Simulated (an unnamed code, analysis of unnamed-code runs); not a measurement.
**A hop of Al in AlGaN2 (P3m1), charge −3**

Aim: the barrier of one jump in AlGaN2 (P3m1) at charge −3: V_Al hop (3.1 Å). The model is a cell of 72 host atoms with 1 Al taken out; Al is the atom that moves.

Method: plane-wave PAW DFT, PBEsol; nudged elastic band between two relaxed defect structures at fixed charge in a uniform background, in the unnamed code.

Most raw output is cut from this account.

## (1) The structure

The cell holds 71 atoms: 17 Al, 18 Ga and 36 N. Its edges and angles: a = 9.440 Å, b = 9.440 Å, c = 10.193 Å, α = 90.0°, β = 90.0°, γ = 120.0°. It derives from AlGaN2 (space group P3m1). Nearest the centre at fractional (0.500, 0.667, 0.500): N47 at 1.08 Å, Al41 at 1.57 Å, N67 at 2.46 Å, N44 at 2.46 Å, N39 at 2.47 Å, N15 at 2.47 Å, Ga46 at 2.69 Å, Ga42 at 2.72 Å. The cell carries charge −3.

As a file:

```xyz
71
Lattice="9.4401 0.0000 0.0000 -4.7200 8.1753 0.0000 0.0000 0.0000 10.1926" Properties=species:S:1:pos:R:3 pbc="T T T"
Al    0.0000    0.0000    5.0939
Ga    1.5733    0.9084    2.5339
N     1.5733    0.9084    0.5736
N     0.0000    0.0000    3.1959
Al    0.0000    0.0000   10.1902
Ga    1.5733    0.9084    7.6302
N     1.5733    0.9084    5.6700
N     0.0000    0.0000    8.2923
Al   -1.5733    2.7251    5.0939
Ga    0.0000    3.6335    2.5339
N     0.0000    3.6335    0.5736
N    -1.5733    2.7251    3.1959
Al   -1.5733    2.7251   10.1902
Ga    0.0000    3.6335    7.6302
N     0.0000    3.6335    5.6700
N    -1.5733    2.7251    8.2923
Al   -3.1467    5.4502    5.0939
Ga   -1.5733    6.3586    2.5339
N    -1.5733    6.3586    0.5736
N    -3.1467    5.4502    3.1959
Al   -3.1467    5.4502   10.1902
Ga   -1.5733    6.3586    7.6302
N    -1.5733    6.3586    5.6700
N    -3.1467    5.4502    8.2923
Al    3.1467    0.0000    5.0939
Ga    4.7200    0.9084    2.5339
N     4.7200    0.9084    0.5736
N     3.1467    0.0000    3.1959
Al    3.1467    0.0000   10.1902
Ga    4.7200    0.9084    7.6302
N     4.7200    0.9084    5.6700
N     3.1467    0.0000    8.2923
Al    1.5733    2.7251    5.0939
Ga    3.1467    3.6335    2.5339
N     3.1467    3.6335    0.5736
N     1.5733    2.7251    3.1959
Al    1.5733    2.7251   10.1902
Ga    3.1467    3.6335    7.6302
N     3.1467    3.6335    5.6700
N     1.5733    2.7251    8.2923
Al    0.0000    5.4502    5.0939
Ga    1.5733    6.3586    2.5339
N     1.5733    6.3586    0.5736
N     0.0000    5.4502    3.1959
Al    0.0000    5.4502   10.1902
Ga    1.5733    6.3586    7.6302
N     1.5733    6.3586    5.6700
N     0.0000    5.4502    8.2923
Al    6.2934    0.0000    5.0939
Ga    7.8667    0.9084    2.5339
N     7.8667    0.9084    0.5736
N     6.2934    0.0000    3.1959
Al    6.2934    0.0000   10.1902
Ga    7.8667    0.9084    7.6302
N     7.8667    0.9084    5.6700
N     6.2934    0.0000    8.2923
Al    4.7200    2.7251    5.0939
Ga    6.2934    3.6335    2.5339
N     6.2934    3.6335    0.5736
N     4.7200    2.7251    3.1959
Al    4.7200    2.7251   10.1902
Ga    6.2934    3.6335    7.6302
N     6.2934    3.6335    5.6700
N     4.7200    2.7251    8.2923
Ga    4.7200    6.3586    2.5339
N     4.7200    6.3586    0.5736
N     3.1467    5.4502    3.1959
Al    3.1467    5.4502   10.1902
Ga    4.7200    6.3586    7.6302
N     4.7200    6.3586    5.6700
N     3.1467    5.4502    8.2923
```

The cell's shortest repeat is 9.4 Å.

## (2) Relaxation of the start point, charge −3

The ends come first: from an unrelaxed start the top is counted from too high an energy, and the barrier comes out too low. Small random displacements break the symmetry of the ideal sites, so that the defect can distort if it gains by it. The charge of −3 is set by the electron count, and a uniform background keeps the cell neutral.

qm3.start/input.yaml reads:

```yaml
crystal:
  lattice:
    - [9.44005648, 0.0, 0.0]
    - [-4.72002824, 8.17532872, 0.0]
    - [0.0, 0.0, 10.19263602]
  atoms:
    - { symbol: Al, position: [0.0, 0.0, 0.49976451] }
    - { symbol: Ga, position: [0.22222222, 0.11111111, 0.24860215] }
    - { symbol: "N", position: [0.22222222, 0.11111111, 0.05627952] }
    - { symbol: "N", position: [0.0, 0.0, 0.31355382] }
    - { symbol: Al, position: [0.0, 0.0, 0.99976451] }
    - { symbol: Ga, position: [0.22222222, 0.11111111, 0.74860215] }
    - { symbol: "N", position: [0.22222222, 0.11111111, 0.55627952] }
    - { symbol: "N", position: [0.0, 0.0, 0.81355382] }
    - { symbol: Al, position: [0.0, 0.33333333, 0.49976451] }
    - { symbol: Ga, position: [0.22222222, 0.44444444, 0.24860215] }
    - { symbol: "N", position: [0.22222222, 0.44444444, 0.05627952] }
    - { symbol: "N", position: [0.0, 0.33333333, 0.31355382] }
    - { symbol: Al, position: [0.0, 0.33333333, 0.99976451] }
    - { symbol: Ga, position: [0.22222222, 0.44444444, 0.74860215] }
    - { symbol: "N", position: [0.22222222, 0.44444444, 0.55627952] }
    - { symbol: "N", position: [0.0, 0.33333333, 0.81355382] }
    - { symbol: Al, position: [0.0, 0.66666667, 0.49976451] }
    - { symbol: Ga, position: [0.22222222, 0.77777778, 0.24860215] }
    - { symbol: "N", position: [0.22222222, 0.77777778, 0.05627952] }
    - { symbol: "N", position: [0.0, 0.66666667, 0.31355382] }
    - { symbol: Al, position: [0.0, 0.66666667, 0.99976451] }
    - { symbol: Ga, position: [0.22222222, 0.77777778, 0.74860215] }
    - { symbol: "N", position: [0.22222222, 0.77777778, 0.55627952] }
    - { symbol: "N", position: [0.0, 0.66666667, 0.81355382] }
    - { symbol: Al, position: [0.33333333, 0.0, 0.49976451] }
    - { symbol: Ga, position: [0.55555556, 0.11111111, 0.24860215] }
    - { symbol: "N", position: [0.55555556, 0.11111111, 0.05627952] }
    - { symbol: "N", position: [0.33333333, 0.0, 0.31355382] }
    - { symbol: Al, position: [0.33333333, 0.0, 0.99976451] }
    - { symbol: Ga, position: [0.55555556, 0.11111111, 0.74860215] }
    - { symbol: "N", position: [0.55555556, 0.11111111, 0.55627952] }
    - { symbol: "N", position: [0.33333333, 0.0, 0.81355382] }
    - { symbol: Al, position: [0.33333333, 0.33333333, 0.49976451] }
    - { symbol: Ga, position: [0.55555556, 0.44444444, 0.24860215] }
    - { symbol: "N", position: [0.55555556, 0.44444444, 0.05627952] }
    - { symbol: "N", position: [0.33333333, 0.33333333, 0.31355382] }
    - { symbol: Al, position: [0.33333333, 0.33333333, 0.99976451] }
    - { symbol: Ga, position: [0.55555556, 0.44444444, 0.74860215] }
    - { symbol: "N", position: [0.55555556, 0.44444444, 0.55627952] }
    - { symbol: "N", position: [0.33333333, 0.33333333, 0.81355382] }
    - { symbol: Al, position: [0.33333333, 0.66666667, 0.49976451] }
    - { symbol: Ga, position: [0.55555556, 0.77777778, 0.24860215] }
    - { symbol: "N", position: [0.55555556, 0.77777778, 0.05627952] }
    - { symbol: "N", position: [0.33333333, 0.66666667, 0.31355382] }
    - { symbol: Al, position: [0.33333333, 0.66666667, 0.99976451] }
    - { symbol: Ga, position: [0.55555556, 0.77777778, 0.74860215] }
    - { symbol: "N", position: [0.55555556, 0.77777778, 0.55627952] }
    - { symbol: "N", position: [0.33333333, 0.66666667, 0.81355382] }
    - { symbol: Al, position: [0.66666667, 0.0, 0.49976451] }
    - { symbol: Ga, position: [0.88888889, 0.11111111, 0.24860215] }
    - { symbol: "N", position: [0.88888889, 0.11111111, 0.05627952] }
    - { symbol: "N", position: [0.66666667, 0.0, 0.31355382] }
    - { symbol: Al, position: [0.66666667, 0.0, 0.99976451] }
    - { symbol: Ga, position: [0.88888889, 0.11111111, 0.74860215] }
    - { symbol: "N", position: [0.88888889, 0.11111111, 0.55627952] }
    - { symbol: "N", position: [0.66666667, 0.0, 0.81355382] }
    - { symbol: Al, position: [0.66666667, 0.33333333, 0.49976451] }
    - { symbol: Ga, position: [0.88888889, 0.44444444, 0.24860215] }
    - { symbol: "N", position: [0.88888889, 0.44444444, 0.05627952] }
    - { symbol: "N", position: [0.66666667, 0.33333333, 0.31355382] }
    - { symbol: Al, position: [0.66666667, 0.33333333, 0.99976451] }
    - { symbol: Ga, position: [0.88888889, 0.44444444, 0.74860215] }
    - { symbol: "N", position: [0.88888889, 0.44444444, 0.55627952] }
    - { symbol: "N", position: [0.66666667, 0.33333333, 0.81355382] }
    - { symbol: Ga, position: [0.88888889, 0.77777778, 0.24860215] }
    - { symbol: "N", position: [0.88888889, 0.77777778, 0.05627952] }
    - { symbol: "N", position: [0.66666667, 0.66666667, 0.31355382] }
    - { symbol: Al, position: [0.66666667, 0.66666667, 0.99976451] }
    - { symbol: Ga, position: [0.88888889, 0.77777778, 0.74860215] }
    - { symbol: "N", position: [0.88888889, 0.77777778, 0.55627952] }
    - { symbol: "N", position: [0.66666667, 0.66666667, 0.81355382] }
total_charge: -3
basis:
  ecutwfc: 420
  xc_grid: 2
hamiltonian:
  xc: pbesol
kpoints:
  mp_grid: { grid: [1, 1, 1], shift: [0.25, 0.25, 0.25] }
scf:
  occupations: { method: fixed }
  max_iter: 120
output:
  forces: true
relax:
  f_tol: 0.02
  max_steps: 70
  random_displacement: { amplitude: 0.03, seed: 4351 }
```

The run is started by

```console
> dft run input.yaml --threads 4 --pin off --max-ram 14131MiB --backend cpu --events-out ev --progress --plain --runs-dir out
```

Run time: 92 s. Hardware: 4 threads of Arm Neoverse V1, shared host; peak memory 1.4 GiB.

The steps of the relaxation:

```tsv
step	energy less that of the first step (eV)	largest force component (eV/Å)
1	0.0000	2.4827
2	-1.8862	1.3055
3	-2.4217	0.3427
4	-2.4173	0.7898
5	-2.4821	0.1872
6	-2.5127	0.0274
7	-2.4987	0.1452
8	-2.5134	0.0047
```

Relaxation steps 4, 7 were tried and not accepted.

The atoms that moved most (Å, from the sites as typed, ahead of the random displacement, the mean shift of all atoms taken out):

```tsv
atom	dx	dy	dz	length
N67	-0.003	0.002	-0.238	0.238
N70	0.159	0.089	0.063	0.193
N39	0.002	-0.182	0.063	0.193
N47	-0.144	0.083	0.062	0.178
Al68	0.001	0.000	0.072	0.072
Ga38	-0.002	0.028	-0.055	0.062
Ga69	-0.026	-0.013	-0.055	0.062
Ga46	0.019	-0.011	-0.054	0.058
```

Neighbours of Al41 at the end:

```tsv
atom	distance (Å)
N47	1.804
N23	1.909
N44	1.919
N15	1.924
Ga46	3.041
Al49	3.072
Ga22	3.091
Ga42	3.104
Ga14	3.105
Al33	3.139
Al25	3.152
Ga10	3.154
Ga18	3.159
```

This step gave:

```
free energy                                                                                       : -89958.7256 eV
r.m.s. move of the farther half of the atoms                                                      : 0.02353 Å
largest move from the ideal geometry of this structure, a common shift of the far atoms taken out : 0.2399 Å
```

The relaxation gained 2.513 eV and ended with a largest force component of 0.0047 eV/Å.

## (3) Relaxation of the end point, charge −3

The end point is relaxed in the same cell and settings, so that the two energies compare. Atoms more than 3.2 Å from the middle of the hop start where the first relaxation left them, the nearer ones on or close to their ideal places, with small random displacements.

qm3.end/input.yaml reads:

```yaml
crystal:
  lattice:
    - [9.44005648, 0.0, 0.0]
    - [-4.72002824, 8.17532872, 0.0]
    - [0.0, 0.0, 10.19263602]
  atoms:
    - { symbol: Al, position: [-0.0030639, -0.00544907, 0.50153614] }
    - { symbol: Ga, position: [0.22185433, 0.11140391, 0.24994444] }
    - { symbol: "N", position: [0.22270108, 0.11062902, 0.0569423] }
    - { symbol: "N", position: [0.00046142, 0.00097006, 0.31323635] }
    - { symbol: Al, position: [0.00033525, -0.00075811, 0.99896018] }
    - { symbol: Ga, position: [0.22132105, 0.11197515, 0.74519228] }
    - { symbol: "N", position: [0.22133913, 0.11194111, 0.5544742] }
    - { symbol: "N", position: [0.00025026, 0.00152781, 0.81473604] }
    - { symbol: Al, position: [0.00019206, 0.333135, 0.50026838] }
    - { symbol: Ga, position: [0.22329579, 0.4451316, 0.24969524] }
    - { symbol: "N", position: [0.22232628, 0.44411862, 0.05692072] }
    - { symbol: "N", position: [-6.194e-05, 0.3333435, 0.31319854] }
    - { symbol: Al, position: [0.00016284, 0.33317156, 0.99918881] }
    - { symbol: Ga, position: [0.2231323, 0.44518833, 0.74776385] }
    - { symbol: "N", position: [0.22222222, 0.44444444, 0.55627952] }
    - { symbol: "N", position: [-0.00010206, 0.33340264, 0.81356702] }
    - { symbol: Al, position: [-0.00297611, 0.66869764, 0.50159357] }
    - { symbol: Ga, position: [0.22189111, 0.77748268, 0.2500396] }
    - { symbol: "N", position: [0.22278173, 0.77806663, 0.05698148] }
    - { symbol: "N", position: [0.00053666, 0.66639432, 0.31346496] }
    - { symbol: Al, position: [0.00043842, 0.6673474, 0.99894196] }
    - { symbol: Ga, position: [0.22128754, 0.7766021, 0.74517072] }
    - { symbol: "N", position: [0.22140177, 0.77535053, 0.55437109] }
    - { symbol: "N", position: [0.0003033, 0.66574691, 0.81471993] }
    - { symbol: Al, position: [0.33331608, 1.287e-05, 0.50202913] }
    - { symbol: Ga, position: [0.55580975, 0.1114324, 0.25003675] }
    - { symbol: "N", position: [0.55528334, 0.11056726, 0.05697382] }
    - { symbol: "N", position: [0.33318184, 0.00011764, 0.31405511] }
    - { symbol: Al, position: [0.33339491, -5.256e-05, 0.99854283] }
    - { symbol: Ga, position: [0.55670094, 0.11203662, 0.74515613] }
    - { symbol: "N", position: [0.55799323, 0.11198368, 0.55434588] }
    - { symbol: "N", position: [0.33312335, 0.00020698, 0.81241287] }
    - { symbol: Al, position: [0.33333333, 0.33333333, 0.49976451] }
    - { symbol: Ga, position: [0.55690231, 0.44731587, 0.25219656] }
    - { symbol: "N", position: [0.55358083, 0.43941068, 0.05523847] }
    - { symbol: "N", position: [0.33229319, 0.33277873, 0.31325601] }
    - { symbol: Al, position: [0.33409445, 0.33301111, 0.9989814] }
    - { symbol: Ga, position: [0.55705856, 0.44788195, 0.74324494] }
    - { symbol: "N", position: [0.55555556, 0.44444444, 0.55627952] }
    - { symbol: "N", position: [0.3317667, 0.33306031, 0.8147679] }
    - { symbol: Al, position: [0.666667, 0.666667, 0.499632] }
    - { symbol: Ga, position: [0.55555556, 0.77777778, 0.24860215] }
    - { symbol: "N", position: [0.55350455, 0.77983286, 0.05534764] }
    - { symbol: "N", position: [0.33333333, 0.66666667, 0.31355382] }
    - { symbol: Al, position: [0.33403527, 0.66751755, 0.99900895] }
    - { symbol: Ga, position: [0.55555556, 0.77777778, 0.74860215] }
    - { symbol: "N", position: [0.55555556, 0.77777778, 0.55627952] }
    - { symbol: "N", position: [0.33167508, 0.66601118, 0.81479878] }
    - { symbol: Al, position: [0.66666667, 0.0, 0.49976451] }
    - { symbol: Ga, position: [0.88812729, 0.10997242, 0.24967919] }
    - { symbol: "N", position: [0.88923042, 0.11101179, 0.05689826] }
    - { symbol: "N", position: [0.66679449, 0.00106612, 0.31350886] }
    - { symbol: Al, position: [0.66582425, -0.00069553, 0.99898755] }
    - { symbol: Ga, position: [0.88812678, 0.11016952, 0.74774929] }
    - { symbol: "N", position: [0.88960679, 0.11200679, 0.55606926] }
    - { symbol: "N", position: [0.66731677, 0.00165942, 0.81478044] }
    - { symbol: Al, position: [0.6646295, 0.3363424, 0.50159551] }
    - { symbol: Ga, position: [0.88829296, 0.44501992, 0.24973256] }
    - { symbol: "N", position: [0.88936985, 0.44396955, 0.05695463] }
    - { symbol: "N", position: [0.66694973, 0.33278793, 0.31344787] }
    - { symbol: Al, position: [0.66598138, 0.33290259, 0.99895008] }
    - { symbol: Ga, position: [0.88829953, 0.44498323, 0.74773409] }
    - { symbol: "N", position: [0.88991294, 0.44344627, 0.55602918] }
    - { symbol: "N", position: [0.66752354, 0.33302218, 0.81471149] }
    - { symbol: Ga, position: [0.88598311, 0.77636336, 0.25214254] }
    - { symbol: "N", position: [0.89394866, 0.77977584, 0.0552149] }
    - { symbol: "N", position: [0.66666667, 0.66666667, 0.31355382] }
    - { symbol: Al, position: [0.66678508, 0.66657248, 1.00689204] }
    - { symbol: Ga, position: [0.88540676, 0.77619415, 0.74325579] }
    - { symbol: "N", position: [0.91123702, 0.78864471, 0.56254447] }
    - { symbol: "N", position: [0.66643185, 0.66685164, 0.81891609] }
total_charge: -3
basis:
  ecutwfc: 420
  xc_grid: 2
hamiltonian:
  xc: pbesol
kpoints:
  mp_grid: { grid: [1, 1, 1], shift: [0.25, 0.25, 0.25] }
scf:
  occupations: { method: fixed }
  max_iter: 120
output:
  forces: true
relax:
  f_tol: 0.02
  max_steps: 70
  random_displacement: { amplitude: 0.01, seed: 4351 }
```

Wall time 1.7 min (4 threads); peak memory 1.4 GiB; 6.4 min of CPU time.

Step by step:

```tsv
step	energy less that of the first step (eV)	largest force component (eV/Å)
1	0.0000	3.8441
2	-1.8898	1.7707
3	-2.3915	0.4926
4	-2.5024	0.1569
5	-2.5075	0.0499
6	-2.5084	0.0339
7	-2.4910	0.4478
8	-2.5045	0.0788
9	-2.5089	0.0099
```

Relaxation steps 7, 8 were tried and not accepted.

The atoms that moved most (Å, from the sites as typed, ahead of the random displacement, the mean shift of all atoms taken out):

```tsv
atom	dx	dy	dz	length
N44	-0.001	0.003	-0.237	0.237
N70	-0.155	-0.107	-0.082	0.206
N23	-0.147	0.104	0.083	0.198
N47	0.160	0.091	0.065	0.195
N15	0.003	-0.180	0.064	0.191
Al45	-0.001	-0.006	0.082	0.082
Al68	0.000	0.008	-0.080	0.080
Al17	0.080	0.004	0.002	0.080
```

Neighbours of Al41 at the end:

```tsv
atom	distance (Å)
N47	1.800
N70	1.912
N67	1.918
N39	1.924
Ga46	3.046
Al49	3.077
Ga69	3.086
Ga38	3.105
Ga42	3.108
Al33	3.138
Al1	3.151
Ga34	3.152
Ga65	3.155
```

Numbers from this step:

- free energy: -89958.7256 eV
- r.m.s. move of the farther half of the atoms: 0.02392 Å
- largest move from the ideal geometry of this structure, a common shift of the far atoms taken out: 0.2412 Å

The relaxation gained 2.509 eV and ended with a largest force component of 0.0099 eV/Å. The end lies within 1 meV of the start.

[end of part 1 of 3]

[Logs are printed without paths, hosts, clocks, repeated set-up lines and the standing remarks that a program may print on its own settings, such as how far it seeks lower states.]

[Hosts, paths, dates, database ids (printed as entryN), source tags and the programs' standing remarks are cut or masked in the printed files.]
